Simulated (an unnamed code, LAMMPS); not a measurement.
**What do other settings change for Li+ TFSI- in ethylene carbonate at 330 K (106 atoms)?**

Density of this cell: 1.44 g/cm³. The cell holds 106 atoms: 1 N, 2 S, 31 O, 29 C, 6 F, 36 H and 1 Li. Cell: a = 10.770 Å, b = 10.770 Å, c = 10.770 Å, α = 90.0°, β = 90.0°, γ = 90.0°. 9 ethylene carbonate, 1 Li+, 1 TFSI- placed at random, at 1.44 g/cm³; overlaps pushed apart, then 10 ps at 550 K with Joung-Cheatham ions (J. Phys. Chem. B 112, 9020 (2008)); MMFF94 bonds, angles, torsions, charges and radii (Halgren, J. Comput. Chem. 17, 490 (1996)) in harmonic and 12-6 forms; charges of ions scaled by 0.8. Snapshot after 30 ps at 330 K and fixed volume.

Geometry: as built.

Reference run: Kohn-Sham DFT, PBE+D4, PAW (set soft_2), plane waves (unnamed code), cutoff 420 eV, Γ point, fermi-dirac smearing of 0.025 eV.

- r.m.s. force component: 1.123 eV/Å
- pressure: 3.292 GPa
- gap (highest filled to lowest empty level): 5.086 eV
- SCF cycles: 11
- time: 21 s on 4 threads of Arm Neoverse V1, shared host

Q: Estimate how much each variant changes the results, and its time and memory.
- cutoff 350 eV
- own harder PAW set (1050 eV)
- functional r2SCAN+D4 (500 eV)

Differences are against the plane-wave reference (Kohn-Sham DFT, PBE+D4, PAW (set soft_2), plane waves), whose r.m.s. force component is 1.12 eV/Å. Energies are set beside the reference only for runs with its functional, potentials and electron count. The program adds a Pulay correction for the finite basis to its stress, so pressure follows the cutoff otherwise than in a code without one. Times are for 4 threads of Arm Neoverse V1, shared host. The reference's time includes grids, which some other runs skip.

```
                          run  Δ force, r.m.s. (meV/Å)  share of r.m.s. force (%)  Δ energy (meV/atom)  Δ pressure (GPa)  Δ gap (eV)  cycles  time  host memory (GiB)
                    reference                        -                          -                    -                 -           -      11  21 s                1.4
                cutoff 350 eV                     27.7                       2.47                 42.3             0.210      0.0022      11  16 s                1.2
 own harder PAW set (1050 eV)                     14.9                       1.32                    -            0.0481      0.0051      13  70 s                5.4
functional r2SCAN+D4 (500 eV)                      237                       21.1                    -             -2.34       0.594      10  45 s                3.1
```

Among the changes of functional, dispersion, potentials or spin set against this reference, functional r2SCAN+D4 (500 eV) moves the forces most, by 237 meV/Å r.m.s. (21 %). The setting cutoff 350 eV changes forces by 28 meV/Å r.m.s. 

[Logs are printed without paths, hosts, clocks, repeated set-up lines and the standing remarks that a program may print on its own settings, such as how far it seeks lower states.]

[Hosts, paths, dates, database ids (printed as entryN), source tags and the programs' standing remarks are cut or masked in the printed files.]

[The MMFF94 radii named for the starting cell were scaled by 0.96; in molecules described by MMFF94, hydrogen bound to N, O or S took a small fixed 12-6 site in their place.]
